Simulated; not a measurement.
**Where S_P puts its levels in the gap of BP (F-43m)**

Wanted: the transition levels of a substitutional impurity in BP (F-43m), from a cell of 54 host atoms with 1 P taken out and 1 S put in.

Main program and level: unnamed code; place-levels on r2SCAN runs: charge-transition levels and formation energies with image-charge correction and potential alignment at the atomic sites; PAW set soft_1.

### Step 1. Starting point

The cell holds 54 atoms: 27 B, 26 P and 1 S. Its edges and angles: a = 9.623 Å, b = 9.623 Å, c = 9.623 Å, α = 60.0°, β = 60.0°, γ = 60.0°. It derives from BP (space group F-43m). Nearest the centre at fractional (0.250, 0.583, 0.583): S10 at 0.00 Å, B35 at 1.96 Å, B29 at 1.96 Å, B17 at 1.96 Å, B33 at 1.96 Å, P28 at 3.21 Å, P14 at 3.21 Å, P6 at 3.21 Å.

Structure file:

```xyz
54
Lattice="0.0000 6.8046 6.8046 6.8046 0.0000 6.8046 6.8046 6.8046 0.0000" Properties=species:S:1:pos:R:3 pbc="T T T"
B     0.0000    0.0000    0.0000
P     3.4023    3.4023    3.4023
B     2.2682    2.2682    0.0000
P     5.6705    5.6705    3.4023
B     4.5364    4.5364    0.0000
P     7.9386    7.9386    3.4023
B     2.2682    0.0000    2.2682
P     5.6705    3.4023    5.6705
B     4.5364    2.2682    2.2682
S     7.9386    5.6705    5.6705
B     6.8046    4.5364    2.2682
P    10.2068    7.9386    5.6705
B     4.5364    0.0000    4.5364
P     7.9386    3.4023    7.9386
B     6.8046    2.2682    4.5364
P    10.2068    5.6705    7.9386
B     9.0727    4.5364    4.5364
P    12.4750    7.9386    7.9386
B     0.0000    2.2682    2.2682
P     3.4023    5.6705    5.6705
B     2.2682    4.5364    2.2682
P     5.6705    7.9386    5.6705
B     4.5364    6.8046    2.2682
P     7.9386   10.2068    5.6705
B     2.2682    2.2682    4.5364
P     5.6705    5.6705    7.9386
B     4.5364    4.5364    4.5364
P     7.9386    7.9386    7.9386
B     6.8046    6.8046    4.5364
P    10.2068   10.2068    7.9386
B     4.5364    2.2682    6.8046
P     7.9386    5.6705   10.2068
B     6.8046    4.5364    6.8046
P    10.2068    7.9386   10.2068
B     9.0727    6.8046    6.8046
P    12.4750   10.2068   10.2068
B     0.0000    4.5364    4.5364
P     3.4023    7.9386    7.9386
B     2.2682    6.8046    4.5364
P     5.6705   10.2068    7.9386
B     4.5364    9.0727    4.5364
P     7.9386   12.4750    7.9386
B     2.2682    4.5364    6.8046
P     5.6705    7.9386   10.2068
B     4.5364    6.8046    6.8046
P     7.9386   10.2068   10.2068
B     6.8046    9.0727    6.8046
P    10.2068   12.4750   10.2068
B     4.5364    4.5364    9.0727
P     7.9386    7.9386   12.4750
B     6.8046    6.8046    9.0727
P    10.2068   10.2068   12.4750
B     9.0727    9.0727    9.0727
P    12.4750   12.4750   12.4750
```

Screening for the image-charge correction: ε∞ = 9.31, ε0 = 9.42, computed on the host (DFPT, PBEsol, on the r2SCAN cell), and a cell off the functional's own equilibrium shifts the ionic part.

The cell's shortest repeat is 9.6 Å.

### Step 2. The runs of each charge state

Levels follow from differences of total energies between charge states, each relaxed by itself.

Each atom starts 0.05 Å or so off its site in a random direction: a symmetric start keeps its symmetry, and would miss off-centre moves and Jahn–Teller distortions. Forces are taken on a 2×2×2 shifted mesh. The cell holds 1 electron more than the neutral one, with a uniform background that keeps it neutral on the whole.

The sampling was tested on the host first: at the k-points planned (1x1x1 shifted 0.25 0.25 0.25) its energy lies 0.152 eV an atom from the dense-mesh value, so the final energies take a denser sampling.

One state's input; the others differ in charge, spin, start and seed, and in occupations where the table says so.

File qm1.relax/input.yaml:

```yaml
crystal:
  lattice:
    - [0.0, 2.26818541, 2.26818541]
    - [2.26818541, 0.0, 2.26818541]
    - [2.26818541, 2.26818541, 0.0]
  atoms:
    - { symbol: B, position: [0.0, 0.0, 0.0] }
    - { symbol: P, position: [0.75, 0.75, 0.75] }
  supercell: [3, 3, 3]
  defects: [{ substitution: { at: 9, symbol: S } }]
total_charge: -1
basis:
  ecutwfc: 500
  xc_grid: 2
hamiltonian:
  xc: r2scan
  pseudopotentials: { kind: paw, paw: { folder: soft_1 } }
kpoints:
  mp_grid: { grid: [2, 2, 2], shift: [0.5, 0.5, 0.5] }
scf:
  occupations: { method: fixed }
  max_iter: 100
output:
  forces: true
  charged_corrections: { epsilon: 9.31, static_epsilon: 9.42 }
relax:
  f_tol: 0.02
  max_steps: 80
  random_displacement: { amplitude: 0.05, seed: 7743 }
checkpoint:
  write: "../qm1.relax.run"
  compress: false
  write_wavefunctions: true
  write_every: 100000
```

Command:

```bash
$ dft run input.yaml --threads 4 --pin off --max-ram 7536MiB --backend cpu --events-out ev --progress --plain --runs-dir out
```

The run of this state that the levels use, under r2SCAN:

File qm1.point/input.yaml:

```yaml
crystal:
  checkpoint: "../qm1.relax.run"
  host: checkpoint
total_charge: -1
basis:
  ecutwfc: 500
  xc_grid: 2
hamiltonian:
  xc: r2scan
  pseudopotentials: { kind: paw, paw: { folder: soft_1 } }
kpoints:
  mp_grid: { grid: [2, 2, 2], shift: [0.5, 0.5, 0.5] }
scf:
  occupations: { method: fixed }
  max_iter: 100
output:
  forces: true
  eigenvalues: true
  charged_corrections:
    epsilon: 9.31
    static_epsilon: 9.42
    defect_position: [0.25, 0.583333, 0.583333]
  eigenstates: { localisation: true }
  populations: true
  band_densities: [{ bands: [v1, v1] }, { bands: [c1, c1] }]
  write_density: true
  write_potential: true
  volumetric_format: npy
checkpoint:
  read: "../qm1.relax.run"
  write: "../qm1.point.run"
  compress: false
  write_wavefunctions: false
  write_every: 100000
```

Relaxations under r2SCAN at a 2×2×2 shifted mesh; times on 4 threads of Arm Neoverse V1, shared host:

```tsv
charge	moment (μB)	occupations	outcome	steps	largest displacement against the far atoms (Å)	time
−1	0	fixed	converged	5	0.05	2.5 min
0	1	fixed	converged	6	0.04	7.1 min
+1	0	fixed	converged	4	0.03	2.1 min
−1	2	fixed	converged	12	0.23	15 min
```

Single points under r2SCAN at a 2×2×2 shifted mesh; times on 4 threads of Arm Neoverse V1, shared host:

```tsv
charge	moment (μB)	occupations	outcome	time
−1	0	fixed	converged	30 s
0	1	fixed	converged	78 s
+1	0	fixed	converged	30 s
−1	2	fixed	converged	68 s
```

Distances (Å) from S10 to the nearest atoms after relaxation with r2SCAN:

```tsv
charge	moment (μB)	1.	2.	3.	4.	5.	6.
−1	0	B 2.00	B 2.01	B 2.01	B 2.01	P 3.20	P 3.20
−1	2	B 1.95	B 1.95	B 1.95	B 2.32	P 3.11	P 3.11
0	1	B 1.99	B 2.00	B 2.00	B 2.00	P 3.21	P 3.21
+1	0	B 1.99	B 1.99	B 1.99	B 1.99	P 3.21	P 3.21
```

### Step 3. Placing the levels, r2SCAN

A charged cell interacts with its images and the background, and its potential has another zero than the host's. place-levels removes the first by a point-charge model, screened by the static dielectric constant since the ions have relaxed around the charge, and the second by comparing potentials at atoms far from the defect.

The host is a run of the defect-free crystal in the same cutoffs, grids and k-points, so that basis and sampling errors cancel in part in the differences. The host is run in a cell of 2 atoms on a matching mesh. Its band edges are searched through the zone by a band path, so the gap is smaller than, or equal to, that on the mesh. Chemical potentials are energies per atom of P (black phosphorus) and S (S12 rings, Pnnm, not the stable S8 form), run with the same functional and cutoff.

File levels.point.yaml:

```yaml
host:
  run: host.point.run
states: [qm1.point.run, q0_M1.point.run, qp1.point.run, qm1_M2.point.run]
geometry_from:
  qm1.point.run: qm1.relax.run
  q0_M1.point.run: q0_M1.relax.run
  qp1.point.run: qp1.relax.run
  qm1_M2.point.run: qm1_M2.relax.run
  host.point.run: host.relax.run
chemical_potentials:
  P:
    energy: -759.166194
    dataset: "<sha256 of the dataset>"
  S:
    energy: -905.804739
    dataset: "<sha256 of the dataset>"
epsilon: 9.31
static_epsilon: 9.42
vertical:
  - { from: qm1.point.run, to: qm1.point_neutral.run }
  - { from: qp1.point.run, to: qp1.point_neutral.run }
  - { from: qm1_M2.point.run, to: qm1_M2.point_neutral.run }
```

Command:

```bash
$ dft place-levels levels.point.yaml -- --threads 4 --pin off --max-ram 7536MiB
```

Numbers of over 12 decimals in the logs are rounded to 6 here.

The log of the run:

```text
[... repeated set-up lines and file paths are left out, and long positions are rounded to six places ...]
(+1/0) 1.386 eV above the valence edge, 0.021 eV under the conduction edge
(0/-1) 1.442 eV above the valence edge (+1.770 eV without the band-filling correction), in the conduction band
formation energy of charge +1: +0.605 eV with the Fermi level at the valence edge
formation energy of charge 0: +1.992 eV with the Fermi level at the valence edge
formation energy of charge -1: +3.434 eV with the Fermi level at the valence edge
vertical -1 to 0: no energy, since no alignment is typed
  the change from vertical[0].from (qm1.point.run) to vertical[0].to (qm1.point_neutral.run): by its potential at epsilon 9.31 it stands at 0.243 0.577 0.577, with an rms radius of about 4.8 Å (2.7 2.7 2.7 Å across the planes of the cell's vectors); [...]
vertical +1 to 0: no energy, since no alignment is typed
  the change from vertical[1].from (qp1.point.run) to vertical[1].to (qp1.point_neutral.run): by its potential at epsilon 9.31 it stands at 0.251 0.584 0.583, with an rms radius of about 4.5 Å (2.6 2.6 2.6 Å across the planes of the cell's vectors); [...]
vertical -1 to 0: no energy, since no alignment is typed
  the change from vertical[2].from (qm1_M2.point.run) to vertical[2].to (qm1_M2.point_neutral.run): by its potential at epsilon 9.31 it stands at 0.292 0.624 0.627, with an rms radius of about 2.3 Å (1.3 1.3 1.3 Å across the planes of the cell's vectors); [...]
  edges by r2scan, gap 1.407 eV; the host is sampled to repeats of 19.25 Å
  the defect's cells are sampled to repeats of 19.25 Å, like sampling
  charge +1: -24905.8532 eV with its correction of +0.248 eV, at epsilon 9.42, aligned at sites: -0.0093 eV, mean over 19 atomic sites at or beyond 4.81 Å from the defect at [0.2500, 0.5833, 0.5833], with +0.000000 for the charge's moments and without [...]
  charge 0: +0.000 eV for its dipole among its images, +0.000 omitted
  charge -1: -24884.2382 eV with its correction of +0.124 eV, at epsilon 9.42, aligned at sites: +0.1332 eV, mean over 19 atomic sites at or beyond 4.81 Å from the defect at [0.2500, 0.5833, 0.5833], with +0.000000 for the charge's moments and without [...]
  charge -1: states[3] (qm1_M2.point.run) stands 0.496 eV higher, with a moment of 2.00 μB against 0.00
  of states[2] (qp1.point.run): it parts from the run at its places by a charge that spreads by about 2.6 Å along one vector (1.4 Å or more is wide), by its potential at epsilon 9.31, taken for that of held ions (one typed too small widens it), where the cell [...]
  of states[1] (q0_M1.point.run): its alignment with the host at atomic sites is doubtful: the mean over the far sites moves by -0.1224 eV from their farther parts to their nearer, more than 0.05 eV. [...]
  of states[0] (qm1.point.run): it parts from the run at its places by a charge that spreads by about 2.7 Å along one vector (1.4 Å or more is wide), by its potential at epsilon 9.31, taken for that of held ions (one typed too small widens it), where the cell [...]
  of states[3] (qm1_M2.point.run): its moments are held at its close (magnetization.spin_locking), by a field of 0.067 eV a Bohr magneton, and its energy and levels are of the state that this holds: a run that lets them go can end lower; [...]
  of vertical[0].from (qm1.point.run): it parts from the run at its places by a charge that spreads by about 2.7 Å along one vector (1.4 Å or more is wide), by its potential at epsilon 9.31, taken for that of held ions (one typed too small widens it), where [...]
  of vertical[0].to (qm1.point_neutral.run): stability_check_not_made
  of vertical[1].from (qp1.point.run): it parts from the run at its places by a charge that spreads by about 2.6 Å along one vector (1.4 Å or more is wide), by its potential at epsilon 9.31, taken for that of held ions (one typed too small widens it), where [...]
  of vertical[1].to (qp1.point_neutral.run): stability_check_not_made
  of vertical[2].from (qm1_M2.point.run): its moments are held at its close (magnetization.spin_locking), by a field of 0.067 eV a Bohr magneton, and its energy and levels are of the state that this holds: a run that lets them go can end lower; [...]
  of vertical[2].to (qm1_M2.point_neutral.run): stability_check_not_made
```

Wall time 0.48 s (4 threads of Arm Neoverse V1, shared host).

Levels between the charges placed, in eV above the valence top:

```tsv
	gap (eV)	(+1/0)	(0/−1)
r2SCAN	1.41	1.39	1.44
```

Corrections by state:

```tsv
charge	moment (μB)	image terms and alignment (eV)	band filling (eV)	ε used	over the lowest of its charge, as the program ranks them, band filling apart (eV)
+1	0.0	0.248	-	9.42	0.000
0	1.0	0.000	-	-	0.000
−1	0.0	0.124	-0.327	9.42	0.000
−1	2.0	0.158	-	9.42	0.496
```

The charged structures listed were also run neutral, and place-levels reads from each pair, by the potential or the spins, how wide the charge is by which they differ; that can be the carrier of either run.

```tsv
charge	rms radius (Å)	spread where it is widest against the cell (Å)	wide from (Å)	reading
+1	4.5	2.61	1.36	wide
−1	4.8	2.75	1.36	wide
```

The neutral runs of these pairs need not share the spin of the lowest neutral state, and very wide values only mean spread over the cell.

From the program's caveats on the states, each cut to its opening words:

- charge +1: it parts from the run at its places by a charge that spreads by about 2.6 Å along one vector (1.4 Å or more is wide), by its potential at epsilon 9.31, taken [...]
- charge +1: its alignment with the host at atomic sites is doubtful: the mean over the far sites moves by -0.1245 eV from their farther parts to their nearer, more than [...]
- charge 0 (1 μB): its alignment with the host at atomic sites is doubtful: the mean over the far sites moves by -0.1224 eV from their farther parts to their nearer, more than [...]
- charge 0 (1 μB), −1 (2 μB): flagged: stability check not made
- charge −1: it parts from the run at its places by a charge that spreads by about 2.7 Å along one vector (1.4 Å or more is wide), by its potential at epsilon 9.31, taken [...]
- charge −1: a band-filling correction moves a carrier to the host's band edge, which changes its energy by -0.327 eV
- charge −1: its alignment with the host at atomic sites is doubtful: the mean over the far sites moves by -0.1311 eV from their farther parts to their nearer, more than [...]
- charge −1 (2 μB): its moments are held at its close (magnetization.spin_locking), by a field of 0.067 eV a Bohr magneton, and its energy and levels are of the state that this [...]
- charge −1 (2 μB): filled levels lie above empty ones at the fixed electron count

Chemical potentials of the elements' reference phases, run alike. Formation energies (elemental references), with the Fermi level at the valence top and at the conduction bottom (gap 1.41 eV):

```tsv
charge	at valence top (eV)	at conduction bottom (eV)	correction included (eV)
+1	0.61	2.01	0.25
0	1.99	1.99	0.00
−1	3.43	2.03	-0.20
```

(Fermi level (eV), lowest formation energy (eV)): (0.00, 0.61), (0.13, 0.73), (0.26, 0.86), (0.38, 0.99), (0.51, 1.12), (0.64, 1.24), (0.77, 1.37), (0.90, 1.50), (1.02, 1.63), (1.15, 1.76), (1.28, 1.88), (1.41, 1.99)

### Step 4. Results

```
gap of the host                                                             : 1.41 eV (r2SCAN)
level (plus 1/0)                                                            : 1.39 eV above the valence top
level (0/minus 1)                                                           : 1.44 eV above the valence top, past the conduction bottom (1.77 eV above the valence top without the band-filling term)
lowest of the charges placed, just above the valence top (0.02 eV)          : +1
lowest of the charges placed, just below the conduction bottom (0.02 eV)    : 0
lowest formation energy at mid-gap of the charges run, elemental references : 1.31 eV
```

**Reading.** Of the charges placed (−1, 0 and +1), the lowest changes at 1.39 eV (+1/0) above the valence top, in a gap of 1.41 eV. (+1/0) lies nearer to a band edge than the share of the finite-size correction in it (0.25 eV), and that correction holds for a localised charge alone. (+1/0) lies 0.02 eV from a band edge, less than the doubt on such levels. Charges above +1 were not placed, so these runs say nothing of levels that involve them. States placed: +1 at 0 μB; 0 at 1 μB; −1 at 0 μB and 2 μB. Other spin states or structures, where not listed, weren't placed. The program finds carriers beyond a band edge of the host and adds a band-filling term at charge −1 (-0.33 eV); steps to such a charge show no bound level, and a defect level inside a band would be read the same way. S is taken at its element; compounds, which aren't counted here, bound the chemical potentials and would shift these formation energies. The program doubts the alignment of potentials for at least one state, a sign that the cell is small. Limits: r2SCAN makes the gap too small and tends to spread out bound carriers.

[Logs are printed without paths, hosts, clocks, repeated set-up lines and the standing remarks that a program may print on its own settings, such as how far it seeks lower states.]

[Hosts, paths, dates, database ids (printed as entryN), source tags and the programs' standing remarks are cut or masked in the printed files.]

[Where a table of states has a column of steps, it counts the stored structures, which are thinned; the runs took as many ionic steps or more.]

[A defect's name tells the site on which it was built; relaxed atoms can leave that site.]

[For some hosts the program warned that the k-mesh of the response run may be too coarse for force constants and the static dielectric constant; such warnings are not shown here.]
